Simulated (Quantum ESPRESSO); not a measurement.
# Magnetic state of CoTe from several starts

Does CoTe prefer parallel or opposed moments?

Calculated with Quantum ESPRESSO 7.5; PBEsol with U = 3.5 eV on Co d (ortho-atomic projectors); plane waves with GBRV 1.5 PBEsol potentials, no spin-orbit coupling.

The database entry behind the starting cell differs from later determinations by our own check (0.1 to 0.3 % short, probably kX units), so it need not match the best structure at ambient conditions.

### Step 1. The structure

It takes space group P6_3/mmc (No. 194, hexagonal). Conventional cell: a = 3.886 Å, b = 3.886 Å, c = 5.360 Å, α = 90.00°, β = 90.00°, γ = 120.00°. Co has 6 Te at 2.61 Å and 2 Co at 2.68 Å nearest. Te has 6 Co at 2.61 Å nearest. Farther neighbours and most contacts between anions are not listed.

As a file:

```cif
data_structure
_symmetry_space_group_name_H-M 'P6_3/mmc'
_symmetry_Int_Tables_number 194
_cell_length_a 3.8860
_cell_length_b 3.8860
_cell_length_c 5.3600
_cell_angle_alpha 90.000
_cell_angle_beta 90.000
_cell_angle_gamma 120.000
_cell_volume 70.10
loop_
_atom_site_label
_atom_site_type_symbol
_atom_site_symmetry_multiplicity
_atom_site_Wyckoff_symbol
_atom_site_fract_x
_atom_site_fract_y
_atom_site_fract_z
_atom_site_occupancy
Co1 Co 2 a 0.00000 0.00000 0.00000 1
Te1 Te 2 c 0.33333 0.66667 0.25000 1
```

The cell comes from the Crystallography Open Database.

### Step 2. Run 1, typed as ferro ++

The signs are those of the starting moments on the seeded atoms, the atoms that are given a moment.

File pw.in:

```
&CONTROL
  calculation = 'scf'
  prefix = 'pwscf'
  outdir = './tmp'
  pseudo_dir = './pseudo'
  disk_io = 'nowf'
/
&SYSTEM
  ibrav = 0
  celldm(1) = 8
  nat = 4
  ntyp = 2
  ecutwfc = 40
  ecutrho = 280
  nbnd = 35
  occupations = 'smearing'
  smearing = 'fd'
  degauss = 0.00367493
  nspin = 2
  starting_magnetization(1) = 0.1765
  starting_magnetization(2) = 0
/
&ELECTRONS
  conv_thr = 8d-09
  electron_maxstep = 150
  mixing_beta = 0.3
/
ATOMIC_SPECIES
Co     58.9332 co_pbesol_v1.2.uspp.F.UPF
Te    127.6000 te_pbesol_v1.uspp.F.UPF
CELL_PARAMETERS alat
   0.9179344650370    0.0000000000000    0.0000000000000
  -0.4589672325185    0.7949545657298    0.0000000000000
   0.0000000000000    0.0000000000000    1.2661165034993
ATOMIC_POSITIONS crystal
Co      0.0000000000    0.0000000000    0.0000000000
Co      0.0000000000    0.0000000000    0.5000000000
Te      0.3333333333    0.6666666667    0.2500000000
Te      0.6666666667    0.3333333333    0.7500000000
K_POINTS automatic
6 6 6 0 0 0
HUBBARD {ortho-atomic}
U Co-3d 3.5000
```

Started as:

```console
$ OMP_NUM_THREADS=1 mpirun -n 4 pw.x -nk 4 -in pw.in > pw.out
```

Output:

```text
Program PWSCF v.7.5 starts

     Message from routine setup:
     using ibrav=0 with symmetry is DISCOURAGED, use correct ibrav instead

     K-points division:     npool     =       4
     Subspace diagonalization in iterative solution of the eigenvalue problem:

     G-vector sticks info
     --------------------
     sticks:   dense  smooth     PW     G-vecs:    dense   smooth      PW
     Sum        1039     595    187                37511    16151    2693

     Using Slab Decomposition

     bravais-lattice index     =            0
     lattice parameter (alat)  =       8.0000  a.u.
     unit-cell volume          =     473.0397 (a.u.)^3
     number of atoms/cell      =            4
     number of atomic types    =            2
     number of electrons       =        46.00
     number of Kohn-Sham states=           35
     kinetic-energy cutoff     =      40.0000  Ry
     charge density cutoff     =     280.0000  Ry
     scf convergence threshold =      8.0E-09
     mixing beta               =       0.3000
     number of iterations used =            8  plain     mixing
     Exchange-correlation= SLA  PW   PSX  PSC
                           (   1   4  10   8   0   0   0)
     Hubbard projectors: ortho-atomic
     Hubbard parameters of DFT+U (Dudarev formulation) in eV:
     U(Co-3d) =  3.5000

     Internal variables: lda_plus_u =T, lda_plus_u_kind = 0

     Internal variables: orbital_resolved =F, hub_pot_fix =F, apply_U = F

     celldm(1)=   8.000000  celldm(2)=   0.000000  celldm(3)=   0.000000
     celldm(4)=   0.000000  celldm(5)=   0.000000  celldm(6)=   0.000000

     crystal axes: (cart. coord. in units of alat)
               a(1) = (   0.917934   0.000000   0.000000 )
               a(2) = (  -0.458967   0.794955   0.000000 )
               a(3) = (   0.000000   0.000000   1.266117 )

     reciprocal axes: (cart. coord. in units 2 pi/alat)
               b(1) = (  1.089402  0.628967 -0.000000 )
               b(2) = (  0.000000  1.257934  0.000000 )
               b(3) = (  0.000000 -0.000000  0.789817 )

     PseudoPot. # 1 for Co read from file:
     co_pbesol_v1.2.uspp.F.UPF
     Pseudo is Ultrasoft + core correction, Zval = 17.0
     Generated by new atomic code, or converted to UPF format
     Using radial grid of  863 points,  6 beta functions with:
                l(1) =   0
                l(2) =   0
                l(3) =   1
                l(4) =   1
                l(5) =   2
                l(6) =   2
     Q(r) pseudized with  8 coefficients,  rinner =    1.200   1.200   1.200
                                                       1.200   1.200

     PseudoPot. # 2 for Te read from file:
     te_pbesol_v1.uspp.F.UPF
     Pseudo is Ultrasoft + core correction, Zval =  6.0
     Generated by new atomic code, or converted to UPF format
     Using radial grid of  891 points,  5 beta functions with:
                l(1) =   0
                l(2) =   0
                l(3) =   1
                l(4) =   1
                l(5) =   2
     Q(r) pseudized with  6 coefficients,  rinner =    1.800   1.800   1.800
                                                       1.800   1.800

     atomic species   valence    mass     pseudopotential
     Co               17.00    58.93320     Co( 1.00)
     Te                6.00   127.60000     Te( 1.00)

     Starting magnetic structure
     atomic species   magnetization
     Co              0.176
     Te              0.000

     24 Sym. Ops., with inversion, found (12 have fractional translation)

   Cartesian axes

     site n.     atom                  positions (alat units)
         1        Co     tau(   1) = (   0.0000000   0.0000000   0.0000000  )
         2        Co     tau(   2) = (   0.0000000   0.0000000   0.6330583  )
         3        Te     tau(   3) = (  -0.0000000   0.5299697   0.3165291  )
         4        Te     tau(   4) = (   0.4589672   0.2649849   0.9495874  )

     number of k points=    28  Fermi-Dirac smearing, width (Ry)=  0.0037
                       cart. coord. in units 2pi/alat
        k(    1) = (   0.0000000   0.0000000   0.0000000), wk =   0.0046296
        k(    2) = (   0.0000000   0.0000000   0.1316361), wk =   0.0092593
        k(    3) = (   0.0000000   0.0000000   0.2632722), wk =   0.0092593
        k(    4) = (   0.0000000   0.0000000  -0.3949084), wk =   0.0046296
        k(    5) = (   0.0000000   0.2096556   0.0000000), wk =   0.0277778
        [... 23 further k-points ...]

     Dense  grid:    37511 G-vectors     FFT dimensions: (  40,  40,  54)

     Smooth grid:    16151 G-vectors     FFT dimensions: (  30,  30,  48)

     Check: negative core charge=   -0.000012
     Generating pointlists ...
     new r_m :   0.2546 (alat units)  2.0371 (a.u.) for type    1
     new r_m :   0.2546 (alat units)  2.0371 (a.u.) for type    2

     Initial potential from superposition of free atoms

     starting charge      43.9996, renormalised to      46.0000

     STARTING HUBBARD OCCUPATIONS:

     =================== HUBBARD OCCUPATIONS ===================
     ------------------------ ATOM    1 ------------------------
     Tr[ns(  1)] (up, down, total) =   5.00000  2.00000  7.00000
     Atomic magnetic moment for atom   1 =   3.00000
     [... lines left out ...]
     ------------------------ ATOM    2 ------------------------
     Tr[ns(  2)] (up, down, total) =   5.00000  2.00000  7.00000
     Atomic magnetic moment for atom   2 =   3.00000
     [... lines left out ...]
     Number of occupied Hubbard levels =   14.0000

     Atomic wfc used for Hubbard projectors are orthogonalized

     Starting wfcs are   34 randomized atomic wfcs +    1 random wfcs

     Self-consistent Calculation

     iteration #  1     ecut=    40.00 Ry     beta= 0.30
     Davidson diagonalization with overlap
     ethr =  1.00E-02,  avg # of iterations =  5.5

     =================== HUBBARD OCCUPATIONS ===================
     ------------------------ ATOM    1 ------------------------
     Tr[ns(  1)] (up, down, total) =   4.05262  0.89215  4.94476
     Atomic magnetic moment for atom   1 =   3.16047
     [... lines left out ...]
     ------------------------ ATOM    2 ------------------------
     Tr[ns(  2)] (up, down, total) =   4.05262  0.89215  4.94476
     Atomic magnetic moment for atom   2 =   3.16047
     [... lines left out ...]
     Number of occupied Hubbard levels =    9.8895

     total energy              =    -642.82117339 Ry
     estimated scf accuracy    <      18.53522618 Ry

     total magnetization       =     6.20 Bohr mag/cell
     absolute magnetization    =     6.48 Bohr mag/cell

     iteration #  2     ecut=    40.00 Ry     beta= 0.30
     Davidson diagonalization with overlap
     ethr =  1.00E-02,  avg # of iterations =  3.1

     total energy              =    -647.33034174 Ry
     estimated scf accuracy    <      19.89317122 Ry

     total magnetization       =     0.48 Bohr mag/cell
     absolute magnetization    =     0.52 Bohr mag/cell

     iteration #  3     ecut=    40.00 Ry     beta= 0.30
     Davidson diagonalization with overlap
     ethr =  1.00E-02,  avg # of iterations =  2.0

     total energy              =    -648.95726676 Ry
     estimated scf accuracy    <       0.35798980 Ry

     total magnetization       =     3.55 Bohr mag/cell
     absolute magnetization    =     3.82 Bohr mag/cell

     [... further iterations left out ...]

     iteration # 15     ecut=    40.00 Ry     beta= 0.30
     Davidson diagonalization with overlap
     ethr =  4.89E-09,  avg # of iterations =  2.3

     total energy              =    -649.12175779 Ry
     estimated scf accuracy    <       0.00000042 Ry

     total magnetization       =     2.34 Bohr mag/cell
     absolute magnetization    =     3.29 Bohr mag/cell

     iteration # 16     ecut=    40.00 Ry     beta= 0.30
     Davidson diagonalization with overlap
     ethr =  9.03E-10,  avg # of iterations =  1.7

     total energy              =    -649.12175788 Ry
     estimated scf accuracy    <       0.00000018 Ry

     total magnetization       =     2.34 Bohr mag/cell
     absolute magnetization    =     3.29 Bohr mag/cell

     iteration # 17     ecut=    40.00 Ry     beta= 0.30
     Davidson diagonalization with overlap
     ethr =  3.86E-10,  avg # of iterations =  1.8

     total energy              =    -649.12175812 Ry
     estimated scf accuracy    <       0.00000038 Ry

     total magnetization       =     2.34 Bohr mag/cell
     absolute magnetization    =     3.29 Bohr mag/cell

     iteration # 18     ecut=    40.00 Ry     beta= 0.30
     Davidson diagonalization with overlap
     ethr =  3.86E-10,  avg # of iterations =  1.8

     Magnetic moment per site  (integrated on atomic sphere of radius R)
     atom   1 (R=0.255)  charge= 15.9210  magn=  1.3968
     atom   2 (R=0.255)  charge= 15.9210  magn=  1.3968
     atom   3 (R=0.255)  charge=  2.9525  magn= -0.1260
     atom   4 (R=0.255)  charge=  2.9525  magn= -0.1260

     End of self-consistent calculation

     =================== HUBBARD OCCUPATIONS ===================
     ------------------------ ATOM    1 ------------------------
     Tr[ns(  1)] (up, down, total) =   4.65490  3.24090  7.89579
     Atomic magnetic moment for atom   1 =   1.41400
     [... lines left out ...]
     ------------------------ ATOM    2 ------------------------
     Tr[ns(  2)] (up, down, total) =   4.65490  3.24090  7.89579
     Atomic magnetic moment for atom   2 =   1.41400
     [... lines left out ...]
     Number of occupied Hubbard levels =   15.7916

     [... lines left out ...]
     the Fermi energy is    12.7068 ev

!    total energy              =    -649.12175828 Ry
     estimated scf accuracy    <          5.3E-09 Ry
     smearing contrib. (-TS)   =      -0.00082366 Ry
     internal energy E=F+TS    =    -649.12093463 Ry

     The total energy is F=E-TS. E is the sum of the following terms:
     one-electron contribution =    -479.02461110 Ry
     hartree contribution      =     263.62564958 Ry
     xc contribution           =     -93.98829218 Ry
     ewald contribution        =    -339.94943233 Ry
     Hubbard energy            =       0.21575140 Ry

     total magnetization       =     2.34 Bohr mag/cell
     absolute magnetization    =     3.29 Bohr mag/cell

     convergence has been achieved in  18 iterations

=------------------------------------------------------------------------------=
   JOB DONE.
=------------------------------------------------------------------------------=
```

It took 36 s on 4 MPI ranks of Intel Xeon Platinum 8259CL at 2.50GHz (Skylake/Cascade Lake), shared host; peak memory 0.5 GiB; 2.4 min of CPU time.

Spin moment in the atom's sphere by atom:

| atom | spin moment in the atom's sphere (μB) |
| --- | --- |
| Co1 | 1.40 |
| Co2 | 1.40 |
| Te3 | -0.13 |
| Te4 | -0.13 |

This step gave:

```
smearing term TS       : 0.01121 eV
magnetization          : 2.339 μB
absolute magnetization : 3.289 μB
final state            : ferromagnetic
```

Spin density in the ac plane at fractional y = 0.000, with atoms of Co within 0.2 Å of it.

Values in e/Å³, 19 rows by 14 columns, each cell a mean:
```
2.2 1.5 0.3 0.1 0.0 0.0 0.0 0.0 0.0 0.0 0.0 0.1 0.6 1.8
0.2 0.4 0.2 0.0 0.0 0.0 0.0 0.0 0.0 0.0 0.0 0.1 0.3 0.4
0.0 0.0 0.0 0.0 0.0 0.0 0.0 0.0 0.0 0.0 0.0 0.0 0.1 0.0
0.0 0.0 0.0 0.0 0.0 0.0 0.0 0.0 0.0 0.0 0.0 0.0 0.0 0.0
0.0 0.0 0.0 0.0 0.0 0.0 0.0 0.0 0.0 0.0 0.0 0.0 0.0 0.0
0.0 0.0 0.0 0.0 0.0 0.0 0.0 0.0 0.0 0.0 0.0 0.0 0.0 0.0
0.0 0.1 0.1 0.0 0.0 0.0 0.0 0.0 0.0 0.0 0.0 0.0 0.1 0.1
0.4 0.6 0.2 0.0 0.0 0.0 0.0 0.0 0.0 0.0 0.0 0.1 0.3 0.6
3.0 1.6 0.3 0.1 0.0 0.0 0.0 0.0 0.0 0.0 0.0 0.1 0.6 2.1
3.8 1.8 0.3 0.0 0.0 0.0 0.0 0.0 0.0 0.0 0.0 0.1 0.6 2.4
0.8 0.9 0.3 0.1 0.0 0.0 0.0 0.0 0.0 0.0 0.0 0.1 0.4 1.0
0.0 0.2 0.1 0.0 0.0 0.0 0.0 0.0 0.0 0.0 0.0 0.0 0.1 0.1
0.0 0.0 0.0 0.0 0.0 0.0 0.0 0.0 0.0 0.0 0.0 0.0 0.0 0.0
0.0 0.0 0.0 0.0 0.0 0.0 0.0 0.0 0.0 0.0 0.0 0.0 0.0 0.0
0.0 0.0 0.0 0.0 0.0 0.0 0.0 0.0 0.0 0.0 0.0 0.0 0.0 0.0
0.0 0.0 0.0 0.0 0.0 0.0 0.0 0.0 0.0 0.0 0.0 0.0 0.0 0.0
0.1 0.2 0.1 0.0 0.0 0.0 0.0 0.0 0.0 0.0 0.0 0.0 0.2 0.2
1.5 1.1 0.3 0.1 0.0 0.0 0.0 0.0 0.0 0.0 0.0 0.1 0.5 1.3
4.2 1.8 0.3 0.0 0.0 0.0 0.0 0.0 0.0 0.0 0.0 0.1 0.5 2.5
```
Columns run along a (3.9 Å), rows up along c (5.4 Å). Atoms in or near the plane, at fractional coordinates: Co at (0.00, 0.00), Co at (0.00, 0.50).

Valence density in the ac plane at fractional y = 0.000, with atoms of Co within 0.2 Å of it. It is the smooth field of the valence electrons, not physical close to the nuclei.

Ten steps, logarithmic in the rise over the least value, from '_' (0 e/Å³) to '@' (43 e/Å³), each cell a mean:
```
@@##==..______________::++%%
**++::________________..--++
::::..__________________..::
____________________________
____________________________
..__________________________
--::..__________________..::
##++--..______________..==**
@@%%==..______________::**%%
@@%%++..______________::**%%
##**--..______________..==##
==--..__________________::--
....______________________..
____________________________
____________________________
....______________________..
++==::________________..::==
%%##==..______________::++##
@@%%++..______________::**@@
```
Columns run along a (3.9 Å), rows up along c (5.4 Å). Atoms in or near the plane, at fractional coordinates: Co at (0.00, 0.00), Co at (0.00, 0.50).

(Continued in part 2 of 2.)

[Logs and program files are shortened in this print: banners, set-up blocks, solver, clock and traceback lines can be left out without a mark of their own.]

[Logs are printed without paths, hosts, clocks, repeated set-up lines and the standing remarks that a program may print on its own settings, such as how far it seeks lower states.]

[Hosts, paths, dates, database ids (printed as entryN), source tags and the programs' standing remarks are cut or masked in the printed files.]

[Where a cell is said to come from a database of computed structures, the database is the Materials Project.]
